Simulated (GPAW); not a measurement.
**A GW chain in GPAW: BaO (Fm-3m)**

How does a plane-wave GW calculation on BaO (Fm-3m) run from the first input to the gap?

Main program and level: GPAW 26.7.0; PBE and many-body steps on it, plane waves.

Report form: the programs' logs are mostly left out.

The database entry behind the starting cell differs from later determinations by our own check (about 0.7 % short), so it need not match the best structure at ambient conditions.

## (1) The structure

The structure is cubic, space group Fm-3m (No. 225). Conventional cell: a = 5.500 Å, b = 5.500 Å, c = 5.500 Å, α = 90.00°, β = 90.00°, γ = 90.00°. Nearest to Ba lie 6 O at 2.75 Å. Nearest to O lie 6 Ba at 2.75 Å. Farther neighbours and most contacts between anions are not listed.

The cell and positions come from the Crystallography Open Database and are kept as given unless a step says otherwise. Spin-orbit coupling is left out unless a step names it.

## (2) Ground state

This step: GPAW 26.7.0; DFT, PBE, plane waves, PAW.

The ground-state density comes first.

The input, run.py:

```python
import json
import numpy as np
from gpaw.mpi import world
from ase import Atoms
from gpaw import GPAW, PW, FermiDirac

atoms = Atoms(['Ba', 'O'],
    cell=[[0.0000000000, 2.7500000000, 2.7500000000],
      [2.7500000000, 0.0000000000, 2.7500000000],
      [2.7500000000, 2.7500000000, 0.0000000000]],
    scaled_positions=[[0.0000000000, 0.0000000000, 0.0000000000],
      [0.5000000000, 0.5000000000, 0.5000000000]],
    pbc=(True, True, True))
calc = GPAW(mode=PW(600),
    xc='PBE',
    kpts={'size': (8, 8, 8), 'gamma': True},
    occupations=FermiDirac(0.001),
    nbands=-7,
    convergence={'density': 1e-6, 'bands': -3},
    maxiter=100,
    txt='gs.txt')
atoms.calc = calc
res = {'energy': atoms.get_potential_energy()}
kpts = calc.get_ibz_k_points()
res['kpts'] = kpts
res['eigenvalues'] = [calc.get_eigenvalues(kpt=k) for k in range(len(kpts))]
res['n_electrons'] = calc.get_number_of_electrons()
calc.write('gs.gpw')

if world.rank == 0:
    with open('result.json', 'w') as f:
        json.dump(res, f, default=lambda x: x.tolist())
```

Started as:

```sh
$ mpirun -n 4 gpaw python run.py
```

Elapsed: 7 s, on 4 MPI ranks of Intel Xeon Platinum 8375C at 2.90GHz (Ice Lake), shared host; peak memory 0.67 GiB.

This step gave:

| Quantity | Value |
| --- | --- |
| total energy | -11.91 eV |
| gap | 1.921 eV |
| k of the valence top | 0.5, 0.5, 0 |
| k of the conduction bottom | 0.5, 0.5, 0 |
| least direct gap | 1.921 eV |

The gap is direct, at (0.500, 0.500, 0.000).

## (3) Bands along the symmetry lines

The cheap functional maps the bands first; the places of the edges decide which points the dearer methods must see.

The input, run.py:

```python
import json
import numpy as np
from gpaw.mpi import world
from gpaw import GPAW

path = [[0.000000, 0.000000, 0.000000],
    [0.062500, 0.000000, 0.062500],
    [0.125000, 0.000000, 0.125000],
    [0.187500, 0.000000, 0.187500],
    [0.250000, 0.000000, 0.250000],
    [0.312500, 0.000000, 0.312500],
    [0.375000, 0.000000, 0.375000],
    [0.437500, 0.000000, 0.437500],
    [0.500000, 0.000000, 0.500000],
    [0.515625, 0.031250, 0.515625],
    [0.531250, 0.062500, 0.531250],
    [0.546875, 0.093750, 0.546875],
    [0.562500, 0.125000, 0.562500],
    [0.578125, 0.156250, 0.578125],
    [0.593750, 0.187500, 0.593750],
    [0.609375, 0.218750, 0.609375],
    [0.625000, 0.250000, 0.625000],
    [0.375000, 0.375000, 0.750000],
    [0.328125, 0.328125, 0.656250],
    [0.281250, 0.281250, 0.562500],
    [0.234375, 0.234375, 0.468750],
    [0.187500, 0.187500, 0.375000],
    [0.140625, 0.140625, 0.281250],
    [0.093750, 0.093750, 0.187500],
    [0.046875, 0.046875, 0.093750],
    [0.000000, 0.000000, 0.000000],
    [0.062500, 0.062500, 0.062500],
    [0.125000, 0.125000, 0.125000],
    [0.187500, 0.187500, 0.187500],
    [0.250000, 0.250000, 0.250000],
    [0.312500, 0.312500, 0.312500],
    [0.375000, 0.375000, 0.375000],
    [0.437500, 0.437500, 0.437500],
    [0.500000, 0.500000, 0.500000],
    [0.500000, 0.468750, 0.531250],
    [0.500000, 0.437500, 0.562500],
    [0.500000, 0.406250, 0.593750],
    [0.500000, 0.375000, 0.625000],
    [0.500000, 0.343750, 0.656250],
    [0.500000, 0.312500, 0.687500],
    [0.500000, 0.281250, 0.718750],
    [0.500000, 0.250000, 0.750000],
    [0.500000, 0.218750, 0.718750],
    [0.500000, 0.187500, 0.687500],
    [0.500000, 0.156250, 0.656250],
    [0.500000, 0.125000, 0.625000],
    [0.500000, 0.093750, 0.593750],
    [0.500000, 0.062500, 0.562500],
    [0.500000, 0.031250, 0.531250],
    [0.500000, 0.000000, 0.500000]]
calc = GPAW('gs.gpw').fixed_density(kpts=path,
    symmetry='off',
    nbands=18,
    convergence={'bands': 14},
    txt='bands.txt')
res = {}
kpts = calc.get_ibz_k_points()
res['kpts'] = kpts
res['eigenvalues'] = [calc.get_eigenvalues(kpt=k) for k in range(len(kpts))]
res['n_electrons'] = calc.get_number_of_electrons()

if world.rank == 0:
    with open('result.json', 'w') as f:
        json.dump(res, f, default=lambda x: x.tolist())
```

Started as:

```sh
$ mpirun -n 4 gpaw python run.py
```

It took 6.6 s on 4 MPI ranks; peak memory 0.71 GiB; 25 s of CPU time.

This step gave:

- gap: 1.921 eV
- k of the valence top: 0.5, 0, 0.5
- k of the conduction bottom: 0.5, 0, 0.5
- least direct gap: 1.921 eV

The gap is 1.921 eV, as in the run before at this level.

The electronic bands at the labelled points (eV, zero at the top of the highest filled band; v1 is the highest filled band, c1 the lowest empty one):

```tsv
point	v4	v3	v2	v1	c1	c2	c3	c4
Γ	-10.38	-0.43	-0.43	-0.43	3.66	4.68	4.68	4.68
halfway	-10.66	-1.43	-0.41	-0.41	2.94	5.34	6.95	6.95
X	-10.99	-0.21	-0.21	0.00	1.92	6.07	9.00	9.46
halfway	-10.95	-0.46	-0.39	-0.04	2.33	6.40	8.00	9.20
U	-10.82	-0.99	-0.81	-0.16	3.39	6.60	7.11	8.68
jump to K	-10.82	-0.99	-0.81	-0.16	3.39	6.60	7.11	8.68
halfway	-10.41	-1.63	-1.37	-0.49	4.32	5.71	5.82	6.89
Γ	-10.38	-0.43	-0.43	-0.43	3.66	4.68	4.68	4.68
halfway	-10.44	-1.38	-1.06	-1.06	4.45	5.77	5.77	5.91
L	-10.50	-2.07	-1.58	-1.58	4.96	7.23	7.23	8.23
halfway	-10.49	-1.62	-0.98	-0.92	4.86	5.47	7.93	7.98
W	-10.44	-1.42	-0.23	-0.23	4.60	4.60	6.95	9.89
halfway	-10.72	-0.85	-0.27	-0.08	2.70	6.57	7.08	9.41
X	-10.99	-0.21	-0.21	0.00	1.92	6.07	9.00	9.46
```

## (4) Empty states on the mesh, 4×4×4 mesh, 141 bands

The sums over transitions need many empty states on a uniform mesh; this step solves for them.

The input, run.py:

```python
import json
import numpy as np
from gpaw.mpi import world
from gpaw import GPAW

calc = GPAW('gs.gpw').fixed_density(kpts={'size': (4, 4, 4), 'gamma': True},
    parallel={'domain': 1, 'band': 1},
    txt='nscf.txt')
calc.diagonalize_full_hamiltonian(nbands=141)
calc.write('full.gpw', mode='all')
res = {}
kpts = calc.get_ibz_k_points()
res['kpts'] = kpts
res['eigenvalues'] = [calc.get_eigenvalues(kpt=k) for k in range(len(kpts))]
res['n_electrons'] = calc.get_number_of_electrons()

if world.rank == 0:
    with open('result.json', 'w') as f:
        json.dump(res, f, default=lambda x: x.tolist())
```

Started as:

```sh
$ mpirun -n 4 gpaw python run.py
```

It took 7.9 s on 4 MPI ranks; peak memory 1.1 GiB; 31 s of CPU time.

This step gave:

```yaml
gap: 1.921 eV
k_of_the_valence_top: 0.5, 0.5, 0
k_of_the_conduction_bottom: 0.5, 0.5, 0
least_direct_gap: 1.921 eV
k_points_computed: 8
lowest_point_of_the_top_converged_band_above_the_valence_top: 113.0401 eV
```

On this mesh the gap is 1.921 eV.

## (5) Screening and self-energy, 4×4×4 mesh, 131 bands, screening to 125 eV

G0W0 replaces the xc potential by the self-energy, built once from these orbitals. Only a window of levels is corrected, while the sums run over the empty bands that the input names.

This step: G0W0 on PBE, plane waves, PAW.

The input, run.py:

```python
import json
import numpy as np
from gpaw.mpi import world
from gpaw.response.g0w0 import G0W0

gw = G0W0('full.gpw',
    filename='gw',
    kpts=[0, 5],
    bands=(6, 10),
    ecut=125,
    nbands=131,
    integrate_gamma='WS',
    ppa=True)
gw.calculate()
res = {mode: {k: v for k, v in r.items() if k != 'sigma_eskwn'}
       for mode, r in gw.all_results.items()}

if world.rank == 0:
    with open('result.json', 'w') as f:
        json.dump(res, f, default=lambda x: x.tolist())
```

Started as:

```sh
$ mpirun -n 4 gpaw python run.py
```

Elapsed: 30 s, on 4 MPI ranks; peak memory 1.2 GiB.

Numbers from this step:

```
G0W0 gap on the points computed              : 2.961 eV
least direct G0W0 gap on the computed points : 2.961 eV
Z at the valence top                         : 0.7683
Z at the conduction bottom                   : 0.8504
starting gap on the mesh                     : 1.921 eV
k of the valence top                         : 0.5, 0.5, 0
k of the conduction bottom                   : 0.5, 0.5, 0
```

The gap on the mesh goes from 1.92 eV to 2.96 eV, a correction of +1.04 eV.

Limits: finite bands, cutoff and mesh; no spin-orbit coupling; coarse k mesh. v1 is the top filled band, c1 the lowest empty one. The levels before and after the correction (eV, zero at the valence-band top of each column):

```tsv
	conduction bottom	valence top
Kohn-Sham	1.92	0.00
G0W0	2.96	0.00
```

```tsv
	level	energy (eV)
Kohn-Sham	(0.5 0.5 0) v2	-0.207
Kohn-Sham	(0.5 0.5 0) v1	0.000
Kohn-Sham	(0.5 0.5 0) c1	1.921
Kohn-Sham	(0.5 0.5 0) c2	6.073
G0W0	(0.5 0.5 0) v2	-0.215
G0W0	(0.5 0.5 0) v1	0.000
G0W0	(0.5 0.5 0) c1	2.961
G0W0	(0.5 0.5 0) c2	7.636
```

## (6) Where the time went

Times are wall times on 4 MPI ranks of Intel Xeon Platinum 8375C at 2.90GHz (Ice Lake), shared host, good to a factor of about two.

```tsv
step	time	share	memory (GiB)
ground state	7 s	14 %	0.67
bands along the symmetry lines	6.6 s	13 %	0.71
empty states on the mesh	7.9 s	16 %	1.1
screening and self-energy	30 s	58 %	1.2
```

## (7) Summary of results

| Quantity | Value |
| --- | --- |
| PBE gap | 1.92 eV, direct |
| G0W0 gap on the mesh | 2.96 eV |
| GW settings | 4×4×4 mesh, 131 bands, screening to 125 eV, Godby-Needs plasmon pole |
| known limits | not at the basis limit; no spin-orbit coupling; coarse k mesh |

What this shows: G0W0 moves the gap on the mesh from 1.92 eV to 2.96 eV (+1.04 eV), with Z of 0.77 and 0.85 at the edges. Only 2 of the mesh's irreducible points were corrected, so a valley elsewhere could overtake. The dearest step here is «screening and self-energy». Bands and cutoff are finite, so the gap is not at the basis limit. The miss can reach some tenths of an eV and take either sign; the mesh is an error of its own. These stock PAW sets were not made for GW. In the G0W0 run levels were corrected at 2 k points alone, so a gap called «on the mesh» is the least over those, and an edge elsewhere would be missed. The 4×4×4 mesh is coarse for this cell, which bears on the long-range parts of exchange and screening. The many-body steps are scalar-relativistic: spin-orbit coupling is not in them.

[Paths, hosts, dates, memory and timing lines, banners, echoed tables and standing remarks are left out of the program output.]

[Logs are printed without paths, hosts, clocks, repeated set-up lines and the standing remarks that a program may print on its own settings, such as how far it seeks lower states.]

[Runs of the session that timed out or met a known fault of the program may be left out.]

[Hosts, paths, dates, database ids (printed as entryN), source tags and the programs' standing remarks are cut or masked in the printed files.]
